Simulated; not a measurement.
# Collinear magnetic orders of Gd2Ti2O7, part 4 of 4

Aim: find out whether Gd2Ti2O7 carries moments, and which collinear order costs least.

Plane-wave spin-polarised DFT; first run at PBEsol with U = 6 eV on Gd f and U = 3 eV on Ti d; each input names its own settings.

So far. Step 5 (Run 4 (antiferro ++−−−−++)): The run ends antiferromagnetic, with moments up to 6.81 μB; some typed moments fell under 0.15 μB, 0.155 meV an atom below the first run in free energy. Step 6 (Run 5 (ferri +++−−−+−)): The run ends ferrimagnetic, with moments up to 6.81 μB; some typed moments fell under 0.15 μB, 0.116 meV an atom below the first run in free energy.

**7. Start 6: antiferro +−−++−−+**

Level of this step: PBEsol with U = 6 eV on Gd f and U = 3 eV on Ti d; plane-wave spin-polarised DFT, collinear, default PAW files, self-consistent single point.

An open shell under U can end in several orbital states, so this order is run again from the occupation matrices of the lowest run so far.

The input, input.yaml:

```yaml
crystal:
  lattice:
    - [0.0, 5.09341115, 5.09341115]
    - [5.09341115, 0.0, 5.09341115]
    - [5.09341115, 5.09341115, 0.0]
  atoms:
    - { symbol: Gd, position: [0.125, 0.125, 0.625], spin: 7.0 }
    - { symbol: Gd, position: [0.125, 0.625, 0.125], spin: -7.0 }
    - { symbol: Gd, position: [0.625, 0.125, 0.125], spin: -7.0 }
    - { symbol: Gd, position: [0.125, 0.125, 0.125], spin: 7.0 }
    - { symbol: Ti, position: [0.625, 0.625, 0.125], spin: 1.0 }
    - { symbol: Ti, position: [0.625, 0.125, 0.625], spin: -1.0 }
    - { symbol: Ti, position: [0.125, 0.625, 0.625], spin: -1.0 }
    - { symbol: Ti, position: [0.625, 0.625, 0.625], spin: 1.0 }
    - { symbol: O, position: [0.25, 0.25, 0.25] }
    - { symbol: O, position: [0.0, 0.0, 0.0] }
    - { symbol: O, position: [0.54713289, 0.95286711, 0.54713289] }
    - { symbol: O, position: [0.29713289, 0.70286711, 0.29713289] }
    - { symbol: O, position: [0.54713289, 0.54713289, 0.95286711] }
    - { symbol: O, position: [0.95286711, 0.54713289, 0.54713289] }
    - { symbol: O, position: [0.54713289, 0.95286711, 0.95286711] }
    - { symbol: O, position: [0.95286711, 0.95286711, 0.54713289] }
    - { symbol: O, position: [0.95286711, 0.54713289, 0.95286711] }
    - { symbol: O, position: [0.70286711, 0.29713289, 0.29713289] }
    - { symbol: O, position: [0.29713289, 0.70286711, 0.70286711] }
    - { symbol: O, position: [0.70286711, 0.29713289, 0.70286711] }
    - { symbol: O, position: [0.29713289, 0.29713289, 0.70286711] }
    - { symbol: O, position: [0.70286711, 0.70286711, 0.29713289] }
magnetization:
  spin_polarized: true
kpoints:
  mp_grid: { grid: [4, 4, 4] }
hamiltonian:
  xc: pbesol
  hubbard:
    occupation_matrices:
      a0_more:
        matrix:
          - [0.998, 0.0, 0.0, 0.0, 0.0, 0.0, 0.0]
          - [0.0, 0.998, 0.0, 0.0, 0.0, 0.0, 0.0]
          - [0.0, 0.0, 0.998, 0.0, 0.0, 0.0, 0.0]
          - [0.0, 0.0, 0.0, 0.998, 0.0, 0.0, 0.0]
          - [0.0, 0.0, 0.0, 0.0, 0.998, 0.0, 0.0]
          - [0.0, 0.0, 0.0, 0.0, 0.0, 0.998, 0.0]
          - [0.0, 0.0, 0.0, 0.0, 0.0, 0.0, 0.998]
      a0_less:
        matrix:
          - [0.0077, -0.0005, -0.0005, 0.0, -0.0017, 0.0033, -0.0033]
          - [-0.0005, 0.0069, 0.0035, 0.0, 0.001, -0.0006, 0.0012]
          - [-0.0005, 0.0035, 0.0069, 0.0, 0.001, -0.0012, 0.0006]
          - [0.0, 0.0, 0.0, 0.0064, 0.0, 0.0021, 0.0021]
          - [-0.0017, 0.001, 0.001, 0.0, 0.025, -0.0014, 0.0014]
          - [0.0033, -0.0006, -0.0012, 0.0021, -0.0014, 0.0073, -0.0007]
          - [-0.0033, 0.0012, 0.0006, 0.0021, 0.0014, -0.0007, 0.0073]
      a1_more:
        matrix:
          - [0.998, 0.0, 0.0, 0.0, 0.0, 0.0, 0.0]
          - [0.0, 0.998, 0.0, 0.0, 0.0, 0.0, 0.0]
          - [0.0, 0.0, 0.998, 0.0, 0.0, 0.0, 0.0]
          - [0.0, 0.0, 0.0, 0.998, 0.0, 0.0, 0.0]
          - [0.0, 0.0, 0.0, 0.0, 0.998, 0.0, 0.0]
          - [0.0, 0.0, 0.0, 0.0, 0.0, 0.998, 0.0]
          - [0.0, 0.0, 0.0, 0.0, 0.0, 0.0, 0.998]
      a1_less:
        matrix:
          - [0.0077, 0.0005, -0.0005, 0.0, 0.0017, -0.0033, -0.0033]
          - [0.0005, 0.0069, -0.0035, 0.0, 0.001, -0.0006, -0.0012]
          - [-0.0005, -0.0035, 0.0069, 0.0, -0.001, 0.0012, 0.0006]
          - [0.0, 0.0, 0.0, 0.0064, 0.0, -0.0021, 0.0021]
          - [0.0017, 0.001, -0.001, 0.0, 0.025, -0.0014, -0.0014]
          - [-0.0033, -0.0006, 0.0012, -0.0021, -0.0014, 0.0073, 0.0007]
          - [-0.0033, -0.0012, 0.0006, 0.0021, -0.0014, 0.0007, 0.0073]
      a2_more:
        matrix:
          - [0.998, 0.0, 0.0, 0.0, 0.0, 0.0, 0.0]
          - [0.0, 0.998, 0.0, 0.0, 0.0, 0.0, 0.0]
          - [0.0, 0.0, 0.998, 0.0, 0.0, 0.0, 0.0]
          - [0.0, 0.0, 0.0, 0.998, 0.0, 0.0, 0.0]
          - [0.0, 0.0, 0.0, 0.0, 0.998, 0.0, 0.0]
          - [0.0, 0.0, 0.0, 0.0, 0.0, 0.998, 0.0]
          - [0.0, 0.0, 0.0, 0.0, 0.0, 0.0, 0.998]
      a2_less:
        matrix:
          - [0.0077, -0.0005, 0.0005, 0.0, 0.0017, 0.0033, 0.0033]
          - [-0.0005, 0.0069, -0.0035, 0.0, -0.001, -0.0006, -0.0012]
          - [0.0005, -0.0035, 0.0069, 0.0, 0.001, 0.0012, 0.0006]
          - [0.0, 0.0, 0.0, 0.0064, 0.0, 0.0021, -0.0021]
          - [0.0017, -0.001, 0.001, 0.0, 0.025, 0.0014, 0.0014]
          - [0.0033, -0.0006, 0.0012, 0.0021, 0.0014, 0.0073, 0.0007]
          - [0.0033, -0.0012, 0.0006, -0.0021, 0.0014, 0.0007, 0.0073]
      a3_more:
        matrix:
          - [0.998, 0.0, 0.0, 0.0, 0.0, 0.0, 0.0]
          - [0.0, 0.998, 0.0, 0.0, 0.0, 0.0, 0.0]
          - [0.0, 0.0, 0.998, 0.0, 0.0, 0.0, 0.0]
          - [0.0, 0.0, 0.0, 0.998, 0.0, 0.0, 0.0]
          - [0.0, 0.0, 0.0, 0.0, 0.998, 0.0, 0.0]
          - [0.0, 0.0, 0.0, 0.0, 0.0, 0.998, 0.0]
          - [0.0, 0.0, 0.0, 0.0, 0.0, 0.0, 0.998]
      a3_less:
        matrix:
          - [0.0077, 0.0005, 0.0005, 0.0, -0.0017, -0.0033, 0.0033]
          - [0.0005, 0.0069, 0.0035, 0.0, -0.001, -0.0006, 0.0012]
          - [0.0005, 0.0035, 0.0069, 0.0, -0.001, -0.0012, 0.0006]
          - [0.0, 0.0, 0.0, 0.0064, 0.0, -0.0021, -0.0021]
          - [-0.0017, -0.001, -0.001, 0.0, 0.025, 0.0014, -0.0014]
          - [-0.0033, -0.0006, -0.0012, -0.0021, 0.0014, 0.0073, -0.0007]
          - [0.0033, 0.0012, 0.0006, -0.0021, -0.0014, -0.0007, 0.0073]
      a4_more:
        matrix:
          - [0.1729, 0.0173, 0.0173, 0.0, -0.0363]
          - [0.0173, 0.2444, -0.0533, 0.0309, -0.0534]
          - [0.0173, -0.0533, 0.2444, -0.0309, -0.0534]
          - [0.0, 0.0309, -0.0309, 0.1744, 0.0]
          - [-0.0363, -0.0534, -0.0534, 0.0, 0.2443]
      a4_less:
        matrix:
          - [0.1738, 0.0184, 0.0184, 0.0, -0.0352]
          - [0.0184, 0.2443, -0.0536, 0.0311, -0.0535]
          - [0.0184, -0.0536, 0.2443, -0.0311, -0.0535]
          - [0.0, 0.0311, -0.0311, 0.1723, 0.0]
          - [-0.0352, -0.0535, -0.0535, 0.0, 0.2445]
      a5_more:
        matrix:
          - [0.1729, -0.0173, 0.0173, 0.0, 0.0363]
          - [-0.0173, 0.2444, 0.0533, -0.0309, -0.0534]
          - [0.0173, 0.0533, 0.2444, -0.0309, 0.0534]
          - [0.0, -0.0309, -0.0309, 0.1744, 0.0]
          - [0.0363, -0.0534, 0.0534, 0.0, 0.2443]
      a5_less:
        matrix:
          - [0.1738, -0.0184, 0.0184, 0.0, 0.0352]
          - [-0.0184, 0.2443, 0.0536, -0.0311, -0.0535]
          - [0.0184, 0.0536, 0.2443, -0.0311, 0.0535]
          - [0.0, -0.0311, -0.0311, 0.1723, 0.0]
          - [0.0352, -0.0535, 0.0535, 0.0, 0.2445]
      a6_more:
        matrix:
          - [0.1729, 0.0173, -0.0173, 0.0, 0.0363]
          - [0.0173, 0.2444, 0.0533, 0.0309, 0.0534]
          - [-0.0173, 0.0533, 0.2444, 0.0309, -0.0534]
          - [0.0, 0.0309, 0.0309, 0.1744, 0.0]
          - [0.0363, 0.0534, -0.0534, 0.0, 0.2443]
      a6_less:
        matrix:
          - [0.1738, 0.0184, -0.0184, 0.0, 0.0352]
          - [0.0184, 0.2443, 0.0536, 0.0311, 0.0535]
          - [-0.0184, 0.0536, 0.2443, 0.0311, -0.0535]
          - [0.0, 0.0311, 0.0311, 0.1723, 0.0]
          - [0.0352, 0.0535, -0.0535, 0.0, 0.2445]
      a7_more:
        matrix:
          - [0.1729, -0.0173, -0.0173, 0.0, -0.0363]
          - [-0.0173, 0.2444, -0.0533, -0.0309, 0.0534]
          - [-0.0173, -0.0533, 0.2444, 0.0309, 0.0534]
          - [0.0, -0.0309, 0.0309, 0.1744, 0.0]
          - [-0.0363, 0.0534, 0.0534, 0.0, 0.2443]
      a7_less:
        matrix:
          - [0.1738, -0.0184, -0.0184, 0.0, -0.0352]
          - [-0.0184, 0.2443, -0.0536, -0.0311, 0.0535]
          - [-0.0184, -0.0536, 0.2443, 0.0311, 0.0535]
          - [0.0, -0.0311, 0.0311, 0.1723, 0.0]
          - [-0.0352, 0.0535, 0.0535, 0.0, 0.2445]
    sites:
      - { site: 0, l: f, u_eff: 6.0, starting_ns: [{ spin: up, occupation_matrix: a0_more }, { spin: down, occupation_matrix: a0_less }] }
      - { site: 1, l: f, u_eff: 6.0, starting_ns: [{ spin: up, occupation_matrix: a1_less }, { spin: down, occupation_matrix: a1_more }] }
      - { site: 2, l: f, u_eff: 6.0, starting_ns: [{ spin: up, occupation_matrix: a2_less }, { spin: down, occupation_matrix: a2_more }] }
      - { site: 3, l: f, u_eff: 6.0, starting_ns: [{ spin: up, occupation_matrix: a3_more }, { spin: down, occupation_matrix: a3_less }] }
      - { site: 4, l: d, u_eff: 3.0, starting_ns: [{ spin: up, occupation_matrix: a4_more }, { spin: down, occupation_matrix: a4_less }] }
      - { site: 5, l: d, u_eff: 3.0, starting_ns: [{ spin: up, occupation_matrix: a5_less }, { spin: down, occupation_matrix: a5_more }] }
      - { site: 6, l: d, u_eff: 3.0, starting_ns: [{ spin: up, occupation_matrix: a6_less }, { spin: down, occupation_matrix: a6_more }] }
      - { site: 7, l: d, u_eff: 3.0, starting_ns: [{ spin: up, occupation_matrix: a7_more }, { spin: down, occupation_matrix: a7_less }] }
    projectors: ortho-atomic
scf:
  occupations: { method: fermi_dirac, width: 0.1 }
  lower_state_search: "off"
checkpoint:
  write: ground.run
  compress: false
  write_wavefunctions: false
  write_every: 100000
```

The run is started by

```sh
> dft run input.yaml --threads 32 --pin off --max-ram 92160MiB --backend cuda --events-out ev --progress --plain --runs-dir out --max-vram 78GiB
```

Numbers of over 12 decimals in the logs are rounded to 6 here.

Log:

```text
[...]
GPU FFT provider: cuFFT
GPU libraries: cuBLAS 13.8.1, cuFFT 12.4.0, cuSOLVER 12.3.2
[...]
Crystal: 22 atoms, lattice volume = 264.275 Å³
Basis set: ecut = 420 eV, 5065 PW (Γ)
Bands: 142, of which v1, the nominal top of the filled ones, is band 102 counted from 1 (101 counted from 0)
Symmetry: 8 space group operations
[...]
k-points: 18 of 64
[...]
Free energy (F): -54686.640188 eV
[...]
Internal energy: -54686.640188 eV  (E = F + TS)
E sigma→0 (E₀):  -54686.640188 eV
Entropy (-TS):   -0.000000 eV (-0.000 meV/atom)
Fermi energy:    12.287517 eV
[...]
--- Specified on-site occupations, and those of the state reported ---
  electrons in the specified blocks: 36.8524 specified, 36.8787 found
[...]
and 8 further, of a largest change up to 0.0001
Occupation matrices written to <dir>
[key lines of the parts left out:]
SCF converged after 14 iterations
Magnetization: -0.0000 μB (102.0000 up, 102.0000 down)
```

It took 2.1 s on 1 × NVIDIA GB200 with 32 threads of Arm Neoverse V2, shared host; peak memory 1.4 GiB.

The run ends antiferromagnetic, with moments up to 6.81 μB; some typed moments fell under 0.15 μB, 0.155 meV an atom below the first run in free energy.

It ends on the same state as the earlier run of this order.

**8. Order 7, typed as ferro ++++++++**

The same order again, its shells started from the orbital state of the lowest run.

Edit input.yaml of step 7 so:

```diff
@@ -7,8 +7,8 @@
     - { symbol: Gd, position: [0.125, 0.125, 0.625], spin: 7.0 }
-    - { symbol: Gd, position: [0.125, 0.625, 0.125], spin: -7.0 }
-    - { symbol: Gd, position: [0.625, 0.125, 0.125], spin: -7.0 }
+    - { symbol: Gd, position: [0.125, 0.625, 0.125], spin: 7.0 }
+    - { symbol: Gd, position: [0.625, 0.125, 0.125], spin: 7.0 }
     - { symbol: Gd, position: [0.125, 0.125, 0.125], spin: 7.0 }
     - { symbol: Ti, position: [0.625, 0.625, 0.125], spin: 1.0 }
-    - { symbol: Ti, position: [0.625, 0.125, 0.625], spin: -1.0 }
-    - { symbol: Ti, position: [0.125, 0.625, 0.625], spin: -1.0 }
+    - { symbol: Ti, position: [0.625, 0.125, 0.625], spin: 1.0 }
+    - { symbol: Ti, position: [0.125, 0.625, 0.625], spin: 1.0 }
     - { symbol: Ti, position: [0.625, 0.625, 0.625], spin: 1.0 }
@@ -166,8 +166,8 @@
       - { site: 0, l: f, u_eff: 6.0, starting_ns: [{ spin: up, occupation_matrix: a0_more }, { spin: down, occupation_matrix: a0_less }] }
-      - { site: 1, l: f, u_eff: 6.0, starting_ns: [{ spin: up, occupation_matrix: a1_less }, { spin: down, occupation_matrix: a1_more }] }
-      - { site: 2, l: f, u_eff: 6.0, starting_ns: [{ spin: up, occupation_matrix: a2_less }, { spin: down, occupation_matrix: a2_more }] }
+      - { site: 1, l: f, u_eff: 6.0, starting_ns: [{ spin: up, occupation_matrix: a1_more }, { spin: down, occupation_matrix: a1_less }] }
+      - { site: 2, l: f, u_eff: 6.0, starting_ns: [{ spin: up, occupation_matrix: a2_more }, { spin: down, occupation_matrix: a2_less }] }
       - { site: 3, l: f, u_eff: 6.0, starting_ns: [{ spin: up, occupation_matrix: a3_more }, { spin: down, occupation_matrix: a3_less }] }
       - { site: 4, l: d, u_eff: 3.0, starting_ns: [{ spin: up, occupation_matrix: a4_more }, { spin: down, occupation_matrix: a4_less }] }
-      - { site: 5, l: d, u_eff: 3.0, starting_ns: [{ spin: up, occupation_matrix: a5_less }, { spin: down, occupation_matrix: a5_more }] }
-      - { site: 6, l: d, u_eff: 3.0, starting_ns: [{ spin: up, occupation_matrix: a6_less }, { spin: down, occupation_matrix: a6_more }] }
+      - { site: 5, l: d, u_eff: 3.0, starting_ns: [{ spin: up, occupation_matrix: a5_more }, { spin: down, occupation_matrix: a5_less }] }
+      - { site: 6, l: d, u_eff: 3.0, starting_ns: [{ spin: up, occupation_matrix: a6_more }, { spin: down, occupation_matrix: a6_less }] }
       - { site: 7, l: d, u_eff: 3.0, starting_ns: [{ spin: up, occupation_matrix: a7_more }, { spin: down, occupation_matrix: a7_less }] }
```

Log:

```text
[...]
GPU FFT provider: cuFFT
GPU libraries: cuBLAS 13.8.1, cuFFT 12.4.0, cuSOLVER 12.3.2
[...]
Crystal: 22 atoms, lattice volume = 264.275 Å³
Basis set: ecut = 420 eV, 5065 PW (Γ)
Bands: 142, of which v1, the nominal top of the filled ones, is band 102 counted from 1 (101 counted from 0)
Symmetry: 16 space group operations
k-points: 13 of 64
[...]
Free energy (F): -54686.636777 eV
[...]
Internal energy: -54686.636776 eV  (E = F + TS)
E sigma→0 (E₀):  -54686.636777 eV
Entropy (-TS):   -0.000000 eV (-0.000 meV/atom)
Fermi energy:    12.290479 eV
[...]
--- Specified on-site occupations, and those of the state reported ---
  electrons in the specified blocks: 36.8524 specified, 36.8763 found
[...]
and 8 further, of a largest change up to 0.0011
Occupation matrices written to <dir>
[key lines of the parts left out:]
SCF converged after 14 iterations
Magnetization: 28.0000 μB (116.0000 up, 88.0000 down)
```

Wall time 2.3 s (1 × NVIDIA GB200 with 32 threads); peak memory 1.2 GiB.

The run ends ferromagnetic, with moments up to 6.81 μB; some typed moments fell under 0.15 μB.

It ends on the same state as the earlier run of this order.

**9. Energies of the orders**

Lowest of the starts tried; no proof of the ground state; magnetic atoms are those with over 0.25 μB in the lowest state with moments; «order kept» is no where a typed moment turned over or fell under 0.15 μB. Ranking, by row:

```
       typed order        final state  order kept  energy over the lowest (meV an atom)  energy (meV a magnetic atom)  largest moment (μB)  net moment (μB a cell)  atoms
antiferro +--+-+-+  antiferromagnetic          no                                     0                             0                6.814                       0     22
antiferro ++----++  antiferromagnetic          no                                     0                             0                6.814                       0     22
antiferro +--++--+  antiferromagnetic          no                                     0                             0                6.814                       0     22
    ferri +++---+-      ferrimagnetic          no                                 0.039                         0.213                6.814                      14     22
    ferro ++++++++      ferromagnetic          no                                 0.155                         0.853                6.814                      28     22
```

**10. Results**

```json
{
 "lowest state found": "antiferromagnetic (typed antiferro +−−+−+−+)",
 "largest site moment in that state": "6.81 μB",
 "net moment a cell in that state": "0 μB",
 "next state": "ferrimagnetic, 0.213 meV a magnetic atom higher"
}
```

In words: Of the runs that finished, the antiferromagnetic state from the start «antiferro +−−+−+−+» lies lowest, with moments up to 6.81 μB, 0.21 meV a magnetic atom below the next, a ferrimagnetic state. The two lowest states lie so close that the mesh, the functional or spin–orbit coupling could swap them.

What this leaves open: Only 3 distinct collinear end states were compared; further patterns, canted and longer-period orders are not in the ranking. The cell is a computed entry of a database, at its computed volume; whether it is the phase that this substance takes at low temperature was not checked, so the results belong to this structure alone. The program's own search for lower states was off in the run that this rests on. The 4f shell is half filled, so it carries no orbital moment to first order.

[Logs and program files are shortened in this print: banners, set-up blocks, solver, clock and traceback lines can be left out without a mark of their own.]

[Logs are printed without paths, hosts, clocks, repeated set-up lines and the standing remarks that a program may print on its own settings, such as how far it seeks lower states.]

[Hosts, paths, dates, database ids (printed as entryN), source tags and the programs' standing remarks are cut or masked in the printed files.]

[Where a cell is said to come from a database of computed structures, the database is the Materials Project.]
